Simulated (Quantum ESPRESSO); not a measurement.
# Li2O (Fm-3m): phonon frequency against volume, with a fit

By how much does an optical zone-centre mode of Li2O (Fm-3m) shift under hydrostatic pressure?

Method: DFT LDA, scalar-relativistic, plane waves, PseudoDojo norm-conserving pseudopotentials, in Quantum ESPRESSO 7.5.

## (1) Set-up

Symmetry: Fm-3m, No. 225, cubic system. The conventional cell has a = 4.491 Å, b = 4.491 Å, c = 4.491 Å, α = 90.00°, β = 90.00°, γ = 90.00°. Nearest to Li lie 4 O at 1.94 Å. Nearest to O lie 8 Li at 1.94 Å. Farther neighbours and most contacts between anions are not listed.

This is the cell after its relaxation at this level of theory, not the database cell from which that began.

## (2) Runs at several volumes

The relaxed cell is scaled uniformly; in this structure symmetry fixes all atoms, so nothing has to be relaxed anew. Each volume gets a ground state and a response at Γ. The mode followed is the highest one without the macroscopic field, of symmetry T2g; longitudinal polar modes lie higher. Cutoff 92 Ry, k mesh 8×8×8.

From the response at V/V₀ = 0.94:

What it wrote:

```text
[banners, grids, parts of the stress and lines that vanish by symmetry left out]
Program PHONON v.7.5
     Reading xml data from directory:

[...]
Exchange-correlation= PW
                           (   1   4   0   0   0   0   0)
[...]
kinetic-energy cut-off    =      92.0000  Ry
     charge density cut-off    =     368.0000  Ry
     convergence threshold     =      1.0E-18
[...]
Exchange-correlation= PW
                           (   1   4   0   0   0   0   0)
[...]
q = (   0.0000000   0.0000000   0.0000000 )
     49 Sym.Ops. (with q -> -q+G )
     G cutoff =  644.2767  (  17153 G-vectors)     FFT grid: ( 36, 36, 36)
     number of k points=    29
[...]
Mode symmetry, O_h (m-3m)  point group:
[...]
Dielectric constant
[...]
End of electric fields calculation
          Dielectric constant in cartesian axis
          (       2.888469634      -0.000000000      -0.000000000 )
          (      -0.000000000       2.888469634       0.000000000 )
          (       0.000000000       0.000000000       2.888469634 )
          Effective charges (d Force / dE) in cartesian axis without acoustic sum rule applied (asr)
           atom    1  Li    Mean Z*:        0.87869
      Ex  (        0.87869        0.00000        0.00000 )
      Ey  (       -0.00000        0.87869       -0.00000 )
      Ez  (        0.00000       -0.00000        0.87869 )
           atom    2  Li    Mean Z*:        0.87869
      Ex  (        0.87869        0.00000        0.00000 )
      Ey  (        0.00000        0.87869       -0.00000 )
      Ez  (        0.00000       -0.00000        0.87869 )
           atom    3  O     Mean Z*:       -1.75699
      Ex  (       -1.75699        0.00000        0.00000 )
      Ey  (        0.00000       -1.75699        0.00000 )
      Ez  (        0.00000        0.00000       -1.75699 )
          Effective charges Sum: Mean:        0.00039
[...]
Effective charges (d Force / dE) in cartesian axis with asr applied:
           atom    1  Li    Mean Z*:        0.87856
[...]
atom    2  Li    Mean Z*:        0.87856
[...]
atom    3  O     Mean Z*:       -1.75712
[...]
Representation #   1 modes #   1   2   3
[...]
End of self-consistent calculation
     Convergence has been achieved
     Representation #   2 modes #   4   5   6
[...]
End of self-consistent calculation
     Convergence has been achieved
     Representation #   3 modes #   7   8   9
[...]
End of self-consistent calculation
     Convergence has been achieved
[...]
Dielectric constant in cartesian axis
          (       2.888469634      -0.000000000      -0.000000000 )
          (      -0.000000000       2.888469634       0.000000000 )
          (       0.000000000       0.000000000       2.888469634 )
          Effective charges (d Force / dE) in cartesian axis without acoustic sum rule applied (asr)
           atom    1  Li    Mean Z*:        0.87869
      Ex  (        0.87869        0.00000        0.00000 )
      Ey  (       -0.00000        0.87869       -0.00000 )
      Ez  (        0.00000       -0.00000        0.87869 )
           atom    2  Li    Mean Z*:        0.87869
      Ex  (        0.87869        0.00000        0.00000 )
      Ey  (        0.00000        0.87869       -0.00000 )
      Ez  (        0.00000       -0.00000        0.87869 )
           atom    3  O     Mean Z*:       -1.75699
      Ex  (       -1.75699        0.00000        0.00000 )
      Ey  (        0.00000       -1.75699        0.00000 )
      Ez  (        0.00000        0.00000       -1.75699 )
          Effective charges Sum: Mean:        0.00039
[...]
Effective charges (d Force / dE) in cartesian axis with asr applied:
           atom    1  Li    Mean Z*:        0.87856
[...]
atom    2  Li    Mean Z*:        0.87856
[...]
atom    3  O     Mean Z*:       -1.75712
[...]
q = (    0.000000000   0.000000000   0.000000000 )
[...]
freq (    1) =       0.044011 [THz] =       1.468063 [cm-1]
     freq (    2) =       0.044011 [THz] =       1.468063 [cm-1]
     freq (    3) =       0.044011 [THz] =       1.468063 [cm-1]
     freq (    4) =      16.095109 [THz] =     536.875051 [cm-1]
     freq (    5) =      16.095109 [THz] =     536.875051 [cm-1]
     freq (    6) =      16.095109 [THz] =     536.875051 [cm-1]
     freq (    7) =      18.088970 [THz] =     603.383084 [cm-1]
     freq (    8) =      18.088970 [THz] =     603.383084 [cm-1]
     freq (    9) =      18.088970 [THz] =     603.383084 [cm-1]
[...]
Mode symmetry, O_h (m-3m)  point group:
     freq (   1-   3) =          1.5  [cm-1]   --> T_1u G_15  G_4- I
     freq (   4-   6) =        536.9  [cm-1]   --> T_1u G_15  G_4- I
     freq (   7-   9) =        603.4  [cm-1]   --> T_2g G_25' G_5+ R

   JOB DONE.
```

One volume, V/V₀ = 1.03, is held back as a test.

```
V/V₀  volume (Å³/atom)  pressure (GPa)   ω (cm⁻¹)
0.94             7.096            6.59     603.38
0.97             7.322            3.05     582.46
   1             7.549            0.00     562.82
1.03             7.775           -2.63  held back
1.06             8.002           -4.90     526.99
```

## (3) The fit

The mode Grüneisen parameter is γ = −d ln ω / d ln V.

```
ln(V/V₀)    ln ω
 -0.0619  6.4025
 -0.0305  6.3673
  0.0000  6.3330
  0.0583  6.2672
```

A straight line through these points has the slope -1.127, so γ = 1.13; at V/V₀ = 1.03 it predicts ω = exp(6.3329 − 0.0333) = 544.34 cm⁻¹.

A parabola of pressure against ln V through V/V₀ = 0.97, 1 and 1.03 gives the bulk modulus B = −dP/d ln V = 94 GPa at V₀. With ω₀ from the fitted line the pressure coefficient follows as dω/dP = γ ω₀ / B = 1.13 × 562.8 / 94 = 6.71 cm⁻¹/GPa.

## (4) The run that was held back

What it wrote:

```text
[banners, grids, parts of the stress and lines that vanish by symmetry left out]
[banner, memory and clock lines left out]
Program PHONON v.7.5

[...]
Exchange-correlation= PW
                           (   1   4   0   0   0   0   0)
[...]
kinetic-energy cut-off    =      92.0000  Ry
     charge density cut-off    =     368.0000  Ry
     convergence threshold     =      1.0E-18
[...]
Exchange-correlation= PW
                           (   1   4   0   0   0   0   0)
[...]
q = (   0.0000000   0.0000000   0.0000000 )
     49 Sym.Ops. (with q -> -q+G )
     G cutoff =  684.7710  (  18883 G-vectors)     FFT grid: ( 40, 40, 40)
     number of k points=    29
[...]
Mode symmetry, O_h (m-3m)  point group:
[...]
Dielectric constant
[...]
End of electric fields calculation
          Dielectric constant in cartesian axis
          (       2.902347379       0.000000000       0.000000000 )
          (       0.000000000       2.902347379      -0.000000000 )
          (       0.000000000      -0.000000000       2.902347379 )
          Effective charges (d Force / dE) in cartesian axis without acoustic sum rule applied (asr)
           atom    1  Li    Mean Z*:        0.89390
      Ex  (        0.89390        0.00000        0.00000 )
      Ey  (        0.00000        0.89390       -0.00000 )
      Ez  (        0.00000       -0.00000        0.89390 )
           atom    2  Li    Mean Z*:        0.89390
      Ex  (        0.89390        0.00000        0.00000 )
      Ey  (        0.00000        0.89390       -0.00000 )
      Ez  (        0.00000       -0.00000        0.89390 )
[...]
(       0.000000000      -0.000000000       2.902347379 )
          Effective charges (d Force / dE) in cartesian axis without acoustic sum rule applied (asr)
           atom    1  Li    Mean Z*:        0.89390
      Ex  (        0.89390        0.00000        0.00000 )
      Ey  (        0.00000        0.89390       -0.00000 )
      Ez  (        0.00000       -0.00000        0.89390 )
           atom    2  Li    Mean Z*:        0.89390
      Ex  (        0.89390        0.00000        0.00000 )
      Ey  (        0.00000        0.89390       -0.00000 )
      Ez  (        0.00000       -0.00000        0.89390 )
           atom    3  O     Mean Z*:       -1.78737
      Ex  (       -1.78737       -0.00000       -0.00000 )
      Ey  (       -0.00000       -1.78737        0.00000 )
      Ez  (       -0.00000        0.00000       -1.78737 )
          Effective charges Sum: Mean:        0.00043
[...]
Effective charges (d Force / dE) in cartesian axis with asr applied:
           atom    1  Li    Mean Z*:        0.89376
[...]
atom    2  Li    Mean Z*:        0.89376
[...]
atom    3  O     Mean Z*:       -1.78752
[...]
q = (    0.000000000   0.000000000   0.000000000 )
[...]
freq (    1) =       0.065631 [THz] =       2.189226 [cm-1]
     freq (    2) =       0.065631 [THz] =       2.189226 [cm-1]
     freq (    3) =       0.065631 [THz] =       2.189226 [cm-1]
     freq (    4) =      13.646307 [THz] =     455.191816 [cm-1]
     freq (    5) =      13.646307 [THz] =     455.191816 [cm-1]
     freq (    6) =      13.646307 [THz] =     455.191816 [cm-1]
     freq (    7) =      16.319592 [THz] =     544.362995 [cm-1]
     freq (    8) =      16.319592 [THz] =     544.362995 [cm-1]
     freq (    9) =      16.319592 [THz] =     544.362995 [cm-1]
[...]
Mode symmetry, O_h (m-3m)  point group:
     freq (   1-   3) =          2.2  [cm-1]   --> T_1u G_15  G_4- I
     freq (   4-   6) =        455.2  [cm-1]   --> T_1u G_15  G_4- I
     freq (   7-   9) =        544.4  [cm-1]   --> T_2g G_25' G_5+ R
```

It gives 544.36 cm⁻¹ against the predicted 544.34 cm⁻¹, a miss of 0.02 cm⁻¹.

## (5) Outcome

* mode Grüneisen parameter: 1.127
* bulk modulus: 94.5 GPa
* pressure coefficient: 6.71 cm⁻¹/GPa

The highest optical mode of Li2O (Fm-3m) without the LO-TO term stiffens by 6.71 cm⁻¹ a GPa near the relaxed volume, with γ = 1.13. The power law meets all 5 runs within 0.01 %. Such a coefficient turns a measured shift of this mode into a hydrostatic stress; uniaxial or biaxial stress splits the mode and needs deformation potentials. These are harmonic values at zero temperature for the structure held cubic, which a run at Γ can't show to be stable; the bulk modulus rests on three points.

Measured cost of this study's runs, whether or not they are used above (LDA, Li2O, 3 atoms, k-mesh 8×8×8, cutoff 92 Ry), all on 4 MPI ranks of Arm Neoverse V1, shared host:

| program | run | runs | wall time |
| --- | --- | --- | --- |
| Quantum ESPRESSO's pw.x | SCF | 5 | 3.2 to 4.1 s each |
| Quantum ESPRESSO's ph.x | phonons by linear response | 5 | 50 to 63 s each |

Each time is that of one step. Some steps read the files of earlier runs, which need not all be listed here.

[Host names and launcher messages were left out of these logs when they were recorded.]

[Logs are printed without paths, hosts, clocks, repeated set-up lines and the standing remarks that a program may print on its own settings, such as how far it seeks lower states.]

[Hosts, paths, dates, database ids (printed as entryN), source tags and the programs' standing remarks are cut or masked in the printed files.]
